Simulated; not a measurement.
# Angle-resolved view of the (111) face of rock-salt YN (12-atom slab), part 4 of 4

Aim: the bands that angle-resolved photoemission would see on the (111) face of rock-salt YN (12-atom slab), and the vacuum level.

DFT, LDA, plane-wave PAW, default files, scalar-relativistic.

So far, gap on the k-mesh (eV): step 2 (the crystal that the slab is cut from) 0.0868.

### 4. Layer-resolved bands, DOS and potential (continued)

Regions along c: top from 20.2 to 26.2 Å, middle from 12.7 to 16.5 Å, bottom from 3.0 to 9.1 Å.

States with weight above 0.08 nearest the zero at K of the zone, within the window kept, -5.2 to 3.3 eV (levels that the program groups as degenerate share a row):

| E (eV) | weight, total | weight, top | weight, middle | weight, bottom |
| --- | --- | --- | --- | --- |
| -2.22 | 1.00 | 0.00 | 0.57 | 0.01 |
| -2.19 | 1.00 | 0.00 | 0.50 | 0.00 |
| -2.06 | 1.00 | 0.00 | 0.25 | 0.09 |
| -1.99 | 1.00 | 0.00 | 0.01 | 0.22 |
| -1.25 | 1.00 | 0.00 | 0.00 | 0.98 |
| -0.30 | 1.00 | 0.00 | 0.00 | 0.94 |
| -0.18 | 1.00 | 0.00 | 0.00 | 0.98 |
| 0.12 | 1.00 | 0.98 | 0.00 | 0.00 |
| 0.83 | 1.00 | 0.91 | 0.00 | 0.00 |
| 1.95 | 1.00 | 0.69 | 0.04 | 0.00 |

States with weight above 0.08 nearest the zero at Γ of the zone, within the window kept, -5.2 to 3.3 eV (levels that the program groups as degenerate share a row):

| E (eV) | weight, total | weight, top | weight, middle | weight, bottom |
| --- | --- | --- | --- | --- |
| -2.39 | 2.00 | 0.12 | 0.32 | 0.07 |
| -1.77 | 2.00 | 0.05 | 0.56 | 0.22 |
| -1.49 | 1.00 | 0.10 | 0.40 | 0.19 |
| -1.09 | 2.00 | 0.01 | 0.89 | 0.23 |
| -0.83 | 1.00 | 0.86 | 0.04 | 0.02 |
| -0.20 | 1.00 | 0.01 | 0.07 | 0.65 |
| 0.23 | 2.00 | 0.00 | 0.04 | 1.62 |
| 1.94 | 2.00 | 1.11 | 0.10 | 0.00 |
| 1.95 | 1.00 | 0.81 | 0.01 | 0.00 |
| 2.35 | 1.00 | 0.34 | 0.11 | 0.00 |

States with weight above 0.08 nearest the zero at M of the zone, within the window kept, -5.2 to 3.3 eV (levels that the program groups as degenerate share a row):

| E (eV) | weight, total | weight, top | weight, middle | weight, bottom |
| --- | --- | --- | --- | --- |
| -1.79 | 1.00 | 0.02 | 0.30 | 0.07 |
| -1.76 | 1.00 | 0.03 | 0.32 | 0.21 |
| -1.25 | 1.00 | 0.00 | 0.45 | 0.07 |
| -1.01 | 1.00 | 0.02 | 0.11 | 0.62 |
| -0.52 | 1.00 | 0.08 | 0.17 | 0.44 |
| -0.13 | 1.00 | 0.15 | 0.12 | 0.42 |
| 0.04 | 1.00 | 0.00 | 0.01 | 0.89 |
| 0.46 | 1.00 | 0.99 | 0.00 | 0.00 |
| 0.55 | 1.00 | 0.23 | 0.25 | 0.18 |
| 1.50 | 1.00 | 0.26 | 0.16 | 0.14 |

The largest force component on a free atom is 0.042 eV/Å, a little over the usual target of 0.03 eV/Å. At the Fermi level the DOS is 12.71 states/eV a cell, and on the broadened curves N 2p holds 59 % of the total there.

### 5. A slab without images along the normal

Cutting the Coulomb interaction along the normal removes the images by another route.

input.yaml

```yaml
crystal:
  lattice:
    - [3.4485597718, 0.0, 0.0]
    - [1.7242798859, 2.9865403689, 0.0]
    - [0.0, 0.0, 29.4865549456]
  atoms:
    - { symbol: "Y", position: [0.0, 1.0, 0.7516256472] }
    - { symbol: "N", position: [0.6666666667, 0.6666666667, 0.7127979513] }
    - { symbol: "Y", position: [0.3333333333, 0.3333333333, 0.6596755691] }
    - { symbol: "N", position: [0.0, 0.0, 0.616713933] }
    - { symbol: "Y", position: [0.6666666667, 0.6666666667, 0.5671785192] }
    - { symbol: "N", position: [0.3333333333, 0.3333333333, 0.5223982426] }
    - { symbol: "Y", position: [0.0, 1.0, 0.4740718055] }
    - { symbol: "N", position: [0.6666666667, 0.6666666667, 0.428380818] }
    - { symbol: "Y", position: [0.3333333333, 0.3333333333, 0.380634697] }
    - { symbol: "N", position: [0.0, 0.0, 0.332888575] }
    - { symbol: "Y", position: [0.6666666667, 0.6666666667, 0.285142454] }
    - { symbol: "N", position: [0.3333333333, 0.3333333333, 0.237396332] }
  periodic: [true, true, false]
kpoints:
  mp_grid: { grid: [12, 12, 1] }
scf:
  occupations: { method: fermi_dirac, width: 0.02 }
  n_extra_bands: 11
hamiltonian:
  xc: lda
  pseudopotentials: { kind: paw }
output:
  forces: true
  write_potential: true
  volumetric_format: []
  dos:
    projected: true
    de: 0.05
    e_range: [-30, 12]
    method: { smearing: { sigma: 0.12, scheme: gaussian } }
```

On the command line:

```console
> dft run input.yaml --threads 2 --pin off --max-ram 6144MiB --backend cpu --events-out ev --progress --plain --runs-dir out
```

Numbers of over 12 decimals in the logs are rounded to 6 here.

The program printed:

```text
Warning: crystal.periodic: the lattice vector that does not repeat stood 0.000° off the slab's normal, 29.487 Å along it as the deck builds it. The run solves the slab on a vector along the normal, 54.126 Å long, with every atom where it was (on the deck's vector they left 14.32 Å outside them, and the widest stretch free of ions among them is 1.57 Å). A fractional position that the run reports is one of the run's ce [...]
crystal.periodic: the lattice vector that does not repeat stood 0.000° off the slab's normal, 29.487 Å along it as the deck builds it. The run solves the slab on a vector along the normal, 54.126 Å long, with every atom where it was (on the deck's vector they left 14.32 Å outside them, and the widest stretch free of ions among them is 1.57 Å). A fractional position that the run reports is one of the run's cell, which [...]
[...]
Crystal: 12 atoms, lattice volume = 557.455 Å³
Basis set: ecut = 420 eV, 10813 PW (Γ)
Bands: 59, of which v1, the nominal top of the filled ones, is band 48 counted from 1 (47 counted from 0)
Symmetry: 6 space group operations
[...]
k-points: 19 of 144 (time reversal used)
[...]
SCF iter   1: F=—  HF=-24732.669291 eV  |F-HF|=—  |Δ(HF+E_count)|=         —  Δρ=1.44e-2  dr2=4.83e1  ethr=1.77e-3  ⟨swp⟩=13.8  Hψ=7462  notcnv=0  defer=12
[...]
SCF iter  14: F=-24732.473820 eV  HF=-24732.473820 eV  |F-HF|=2.44e-8  |Δ(HF+E_count)|=  5.75e-10  Δρ=1.41e-6  dr2=3.93e-8  ethr=1.04e-10  ⟨swp⟩=37.0  Hψ=12744  notcnv=0
SCF 1 converged in 14 iterations: F = -24732.473820 eV  dr2 = 3.93e-8
[...]
SCF converged after 14 iterations
Free energy (F): -24732.473820 eV
[...]
Internal energy: -24732.454532 eV  (E = F + TS)
E sigma→0 (E₀):  -24732.464176 eV
Entropy (-TS):   -0.019289 eV (-1.607 meV/atom)
Fermi energy:    -6.436160 eV
[...]
--- Forces (eV/Å), atoms counted from 1 ---
  atom   1  Y     -0.00000000     0.00000000    -0.03435633
  atom   2  N      0.00000000    -0.00000000     0.03687653
  atom   3  Y     -0.00000000     0.00000000     0.01424314
  atom   4  N      0.00000000    -0.00000000    -0.02651463
  atom   5  Y     -0.00000000     0.00000000     0.03899378
  atom   6  N      0.00000000    -0.00000000    -0.04277348
  atom   7  Y     -0.00000000     0.00000000     0.02019928
  atom   8  N      0.00000000    -0.00000000    -0.05880934
  atom   9  Y     -0.00000000     0.00000000    -0.57040822
  atom  10  N     -0.00000000     0.00000000     0.49859101
  atom  11  Y     -0.00000000     0.00000000    -2.18331265
  atom  12  N     -0.00000000     0.00000000     2.30631555
  max |Σ_I F_I| component: 9.55e-4 eV/Å
--- Band table (eV; the first three rows and the last of 19) ---
  k-point 0: bands = [... 44 lower, -7.5317, -7.2674, -6.6409, -6.2114, -6.2114, -4.4939, -4.4939, -4.4878, ... 7 higher]
  k-point 1: bands = [... 44 lower, -7.5912, -7.1485, -6.7747, -6.2616, -6.2585, -4.9852, -4.4601, -4.4340, ... 7 higher]
  k-point 2: bands = [... 44 lower, -7.7155, -7.0826, -6.9499, -6.3520, -6.3462, -5.5907, -4.9403, -4.4792, ... 7 higher]
  k-point 18: bands = [... 44 lower, -8.4285, -7.6897, -6.7398, -6.6191, -6.3142, -5.6023, -4.4898, -3.6095, ... 7 higher]
  the weakly bound empty levels are not read free of the cell's end (no_gap_told)
```

Wall time 62 s (2 threads of Arm Neoverse V1, shared host); peak memory 0.95 GiB.

Numbers from this step:

| Quantity | Value |
| --- | --- |
| free energy | -24732.4738 eV |
| energy at zero smearing | -24732.4642 eV |
| Fermi energy | -6.436 eV |
| work function, upper face | 4.446 eV |

Maxima picked by a test of local sharpness, so broad peaks and shoulders can be missing; peaks within 0.45 eV of a curve's cut are left out. Valence peaks, by row:

| photon energy (eV) | binding energy (eV) | height (% of the maximum within 13 eV) | main shell | its share (%) |
| --- | --- | --- | --- | --- |
| 21.2 | 3.55 | 100 | N 2p | 68.01 |
| 21.2 | 2.7 | 97.03 | N 2p | 69.36 |
| 21.2 | 0.1 | 50.77 | Y 4d | 67.41 |
| 100 | 22.45 | 20.43 | Y 4p | 85.33 |
| 100 | 13.35 | 40.37 | N 2s | 96.99 |
| 100 | 3.55 | 100 | N 2p | 95.62 |
| 100 | 2.7 | 74.45 | N 2p | 94.91 |
| 100 | 0.1 | 15.79 | N 2p | 64.05 |
| 1487 | 21.4 | 807.7 | Y 4p | 99.31 |
| 1487 | 12.3 | 100 | N 2s | 75.66 |
| 1487 | 3.55 | 58.49 | Y 4d | 73.02 |
| 1487 | 2.65 | 62.64 | Y 4d | 75.19 |
| 1487 | 2.35 | 62.08 | Y 4d | 75.53 |
| 1487 | 0.1 | 58.04 | Y 4d | 75.22 |
| 2150 | 21.35 | 953.9 | Y 4p | 99.45 |
| 2150 | 12.3 | 100 | N 2s | 74.34 |
| 2150 | 3.55 | 49.2 | Y 4d | 67.43 |
| 2150 | 2.65 | 52.5 | Y 4d | 71.72 |
| 2150 | 2.35 | 52.21 | Y 4d | 72.65 |
| 2150 | 0.1 | 49.82 | Y 4d | 67.68 |
| 9252 | 21.25 | 1179 | Y 4p | 99.49 |
| 9252 | 12.25 | 100 | N 2s | 67.82 |
| 9252 | 3.6 | 37.3 | Y 5s | 57.77 |
| 9252 | 2.7 | 31.05 | Y 5s | 40.41 |
| 9252 | 0.15 | 41.36 | Y 5s | 64.16 |

The planar mean, electrostatic potential oscillates, so the rows of the table below give means over windows of 2.5 Å about each position, cut where the curve ends. Its maxima inside the range that stand out by 2 % of the span (Å: eV): 9.4: -3.57, 10.2: -3.70, 12.1: -3.90, 13.0: -4.71, 14.9: -3.82, 15.7: -5.17, 17.6: -3.74, 20.5: -3.35. Its minima: 8.4: -12.9, 9.8: -5.31, 11.3: -13.4, 12.7: -5.73, 14.0: -13.5, 15.4: -5.93, 16.7: -13.6, 19.5: -14.1, 22.2: -15.0.

From the Fermi level. Table of planar mean, electrostatic potential by z; means over each step:

z (Å), planar mean, electrostatic potential (eV) and a bar from the least value:
```
      0.0        8.4 ##############################
      2.5        8.4 ##############################
      5.0        8.2 ##############################
      7.5       -4.7 #######
     10.0       -6.7 ####
     12.5       -7.2 ###
     15.0       -7.6 ##
     17.5       -8.1 #
     20.0       -8.7 
     22.5       -8.2 #
     25.0        3.9 ######################
     27.5        4.4 #######################
     30.0        4.4 #######################
     32.5        4.4 #######################
     35.0        4.4 #######################
     37.5        4.4 #######################
     40.0        4.5 #######################
     42.5        7.8 #############################
     45.0        8.4 ##############################
     47.5        8.4 ##############################
     50.0        8.4 ##############################
     52.5        8.4 ##############################
```

Spectra as before, but with a recipe of its own (widths, and in some runs the light), which changes peak heights and what is resolved: Gaussian 0.15 eV, Lorentzian 0.1 eV plus 0.08 times the binding energy, linear light, analyser at 30°, emission 45° from the normal, Fermi edge at 77 K; some photon energies differ too.

The two runs compared:

| quantity | this run | base run | difference |
| --- | --- | --- | --- |
| work function, upper face (eV) | 4.446 | 4.4434 | 0.00260 |
| work function, lower face (eV) | 8.426 | 8.4264 | -4.0e-4 |
| DOS at the Fermi level (states/eV/cell) | 12.712 | 12.711 | 4.0e-4 |

The work function move by 0.00 eV at most against the base run, so this change doesn't matter for them.

### 6. Constant-energy maps

Analysers record intensity over the zone at fixed energy, so the same weights are taken on a square grid of wave vectors.

Changes to input.yaml since step 5:

```diff
@@ -18,3 +18,2 @@
     - { symbol: "N", position: [0.3333333333, 0.3333333333, 0.237396332] }
-  periodic: [true, true, false]
 kpoints:
@@ -31,6 +30,21 @@
   volumetric_format: []
-  dos:
-    projected: true
-    de: 0.05
-    e_range: [-30, 12]
-    method: { smearing: { sigma: 0.12, scheme: gaussian } }
+  eigenstates:
+    kpoints:
+      - [0.2842926, 0.0223256, 0.0]
+      - [0.3439349, 0.0521467, 0.0]
+      - [0.4035772, 0.0819678, 0.0]
+      - [0.4632195, 0.111789, 0.0]
+      - [-0.4771382, 0.1416101, 0.0]
+      - [-0.417496, 0.1714313, 0.0]
+      # [... 162 more points ...]
+      - [-0.0596423, -0.0298211, 0.0]
+      - [0.0, 0.0, 0.0]
+    e_range: [-3.0, 1.5]
+    unfold:
+      supercell_matrix: [[1, 0, 0], [0, 1, 0], [0, 0, 1]]
+      layers:
+        axis: 3
+        edges: [0.101741, 0.309016, 0.429121, 0.559901, 0.686235, 0.88728]
+efield:
+  axis: 3
+  dipole_correction: true
```

The program printed:

```text
[...]
Crystal: 12 atoms, lattice volume = 303.690 Å³
Basis set: ecut = 420 eV, 5895 PW (Γ)
Bands: 59, of which v1, the nominal top of the filled ones, is band 48 counted from 1 (47 counted from 0)
Symmetry: 6 space group operations
[...]
k-points: 19 of 144 (time reversal used)
[...]
SCF iter   1: F=—  HF=-24732.674262 eV  |F-HF|=—  |Δ(HF+E_count)|=         —  Δρ=1.99e-2  dr2=2.42e1  ethr=1.77e-3  p=0.207 e·Å  D=1.23e-1 V/Å  ΔV_dip=-3.63 eV  dr2_dipole=2.64e1  V_vac-E_F(+/−)=4.45/8.09 eV  ⟨swp⟩=9.3  Hψ=5322  notcnv=0  defer=13
[...]
SCF iter  14: F=-24732.473741 eV  HF=-24732.473741 eV  |F-HF|=1.55e-8  |Δ(HF+E_count)|=   8.14e-8  Δρ=1.53e-6  dr2=1.46e-8  ethr=1.04e-10  p=0.227 e·Å  D=1.35e-1 V/Å  ΔV_dip=-3.98 eV  dr2_dipole=1.06e-8  V_vac-E_F(+/−)=4.44/8.43 eV  ⟨swp⟩=27.9  Hψ=9432  notcnv=0
[...]
SCF 1 converged in 14 iterations: F = -24732.473741 eV  dr2 = 1.46e-8
[...]
SCF converged after 14 iterations
Free energy (F): -24732.473741 eV
[...]
Internal energy: -24732.454455 eV  (E = F + TS)
E sigma→0 (E₀):  -24732.464098 eV
Entropy (-TS):   -0.019286 eV (-1.607 meV/atom)
Fermi energy:    4.431457 eV
Dipole field:    D = 0.135164 V/Å  (p = 0.226844 e·Å, saw-weighted, corrected)
Work function:   Φ+ = 4.4406 eV (in doubt: plateau slope 1.3e-2 eV/Å)   Φ− = 8.4281 eV
[...]
--- Forces (eV/Å), atoms counted from 1 ---
  atom   1  Y     -0.00000000     0.00000000    -0.03421753
  atom   2  N      0.00000000    -0.00000000     0.03722786
  atom   3  Y      0.00000000     0.00000000     0.01437924
  atom   4  N      0.00000000    -0.00000000    -0.02643119
  atom   5  Y      0.00000000     0.00000000     0.03903460
  atom   6  N      0.00000000    -0.00000000    -0.04217916
  atom   7  Y     -0.00000000     0.00000000     0.01974806
  atom   8  N      0.00000000    -0.00000000    -0.05879062
  atom   9  Y     -0.00000000     0.00000000    -0.57051853
  atom  10  N      0.00000000     0.00000000     0.49857814
  atom  11  Y     -0.00000000     0.00000000    -2.18326437
  atom  12  N      0.00000000     0.00000000     2.30641424
  max |Σ_I F_I| component: 1.93e-5 eV/Å
--- Band table (eV; the first three rows and the last of 19) ---
  k-point 0: bands = [... 44 lower, 3.3360, 3.6002, 4.2266, 4.6563, 4.6563, 6.3738, 6.3738, 6.3804, ... 7 higher]
  k-point 1: bands = [... 44 lower, 3.2765, 3.7191, 4.0929, 4.6061, 4.6091, 5.8824, 6.4076, 6.4337, ... 7 higher]
  k-point 2: bands = [... 44 lower, 3.1521, 3.7850, 3.9177, 4.5156, 4.5214, 5.2769, 5.9274, 6.3885, ... 7 higher]
  k-point 18: bands = [... 44 lower, 2.4392, 3.1780, 4.1279, 4.2487, 4.5534, 5.2653, 6.3778, 7.2581, ... 7 higher]
```

Run time: 3.7 min. Hardware: 2 threads; peak memory 1.6 GiB; 7.5 min of CPU time.

Numbers from this step:

* free energy: -24732.4737 eV
* energy at zero smearing: -24732.4641 eV
* Fermi energy: 4.431 eV
* work function, upper face: 4.443 eV

A(k, E = -0.30 eV), top over kx and ky. Zero: Fermi level; centre [0, 0, 0]; axes [1, 0, 0], [0, 1, 0].

Ten even steps from '_' (0.11 eV⁻¹) to '@' (3.00 eV⁻¹):
```
##::..________________......________________..::##
**..__________________..__..__________________..**
++..________________..______..________________..++
++..________________..______..________________..++
##..__________________..__..__________________..##
**::......____________......____________......::**
::::____....__________..--..__________....____::::
__..________..____..::**@@**::..____..________..__
____..______....::--@@**==**@@--::....______..____
______......::==@@%%--......--%%@@==::......______
____________..++%%::..______..::%%++..____________
______________==##..__________..##==______________
______________--##..__________..##--______________
______________==##..__________..##==______________
____________..++%%::..______..::%%++..____________
______......::==@@%%--......--%%@@==::......______
____..______....::--@@**==**@@--::....______..____
__..________..____..::**@@**::..____..________..__
::::____....__________..--..__________....____::::
**::......____________......____________......::**
##..__________________..__..__________________..##
++..________________..______..________________..++
++..________________..______..________________..++
**..__________________..__..__________________..**
##::..________________......________________..::##
```
Columns: kx (Å⁻¹) from -1.30 to 1.30; rows upwards: ky (Å⁻¹) from -1.30 to 1.30.

A(k, E = -0.80 eV), top over kx and ky. Zero: Fermi level; centre [0, 0, 0]; axes [1, 0, 0], [0, 1, 0].

Ten even steps from '0' (0.05 eV⁻¹) to '9' (2.51 eV⁻¹):
```
0000000000000000000000000
0000000000000000000000000
0000000000000000000000000
0000000000000000000000000
0000000000000000000000000
0000000000000000000000000
0000000000000000000000000
0000000000000000000000000
0000000000000000000000000
0000000000011100000000000
0000000000124210000000000
0000000001379731000000000
0000000001399931000000000
0000000001379731000000000
0000000000124210000000000
0000000000011100000000000
0000000000000000000000000
0000000000000000000000000
0000000000000000000000000
0000000000000000000000000
0000000000000000000000000
0000000000000000000000000
0000000000000000000000000
0000000000000000000000000
0000000000000000000000000
```
Columns: kx (Å⁻¹) from -1.30 to 1.30; rows upwards: ky (Å⁻¹) from -1.30 to 1.30.

Levels are drawn here with a half width of 0.1 eV, so heights of A(k,E) don't compare between steps with other widths.

In the map at -0.30 eV the intensity peaks 0.54 Å⁻¹ from the map's centre (the map runs past the first zone), and 13 % of the points pass 30 % of that peak; the grid step of 0.11 Å⁻¹ is coarse against sharp contours.

### 7. What came out

| Property | Result |
| --- | --- |
| work function | 4.44 eV (other face 8.43 eV) |
| states held at the top | 0.12 eV at K (98 % in the top region); 0.46 eV at M (99 % in the top region); -0.83 eV at Γ (86 % in the top region); 0.83 eV at K (91 % in the top region) |
| Y 4d centre of the filled part above −10 eV, from the plotted curve, layer 1 | -2.80 eV |
| Y 4d centre of the filled part above −10 eV, from the plotted curve, layer 3 | -2.98 eV |
| Y 4d centre of the filled part above −10 eV, from the plotted curve, middle | -2.55 eV |

**Reading.** The Fermi level of the (111) face of rock-salt YN (12-atom slab) lies 4.44 eV (other face 8.43 eV) below the vacuum. 7 levels of weight over 0.3 between −3.0 and 3.0 eV at the labelled points keep to the outer layers (over 60 % in the top region, under 6 % in the middle), as surface states do; of these the nearest to the zero is at 0.12 eV (K), an empty state that only inverse or two-photon photoemission would see. At 21.2 eV the valence spectrum has its highest listed peaks within 10.4 eV at 0.1 eV (Y 4d), 2.4 eV (N 2p), 2.7 eV (N 2p) and 3.5 eV (N 2p). At 1486.7 eV the valence spectrum has its highest listed peaks within 13 eV at 0.1 eV (Y 4d), 2.4 eV (Y 4d), 2.6 eV (Y 4d), 3.5 eV (Y 4d) and 12.2 eV (N 2s), and the deeper Y 4p line at 21.2 eV is higher still (without the spin–orbit splitting that a measurement shows). The shell named is the one with most of the intensity, cross sections included, not always the one with most states there. With Coulomb interaction cut along the normal, the work function stays within 0.02 eV. The program warns of density or levels in the vacuum in some of these runs, so vacuum levels and energy differences can be a little off.

[Logs are printed without paths, hosts, clocks, repeated set-up lines and the standing remarks that a program may print on its own settings, such as how far it seeks lower states.]

[Hosts, paths, dates, database ids (printed as entryN), source tags and the programs' standing remarks are cut or masked in the printed files.]

[Maps of the electrostatic potential energy from the program leave out the sawtooth potential of an applied field or a dipole correction, so their vacuum need not be flat; work functions include it.]
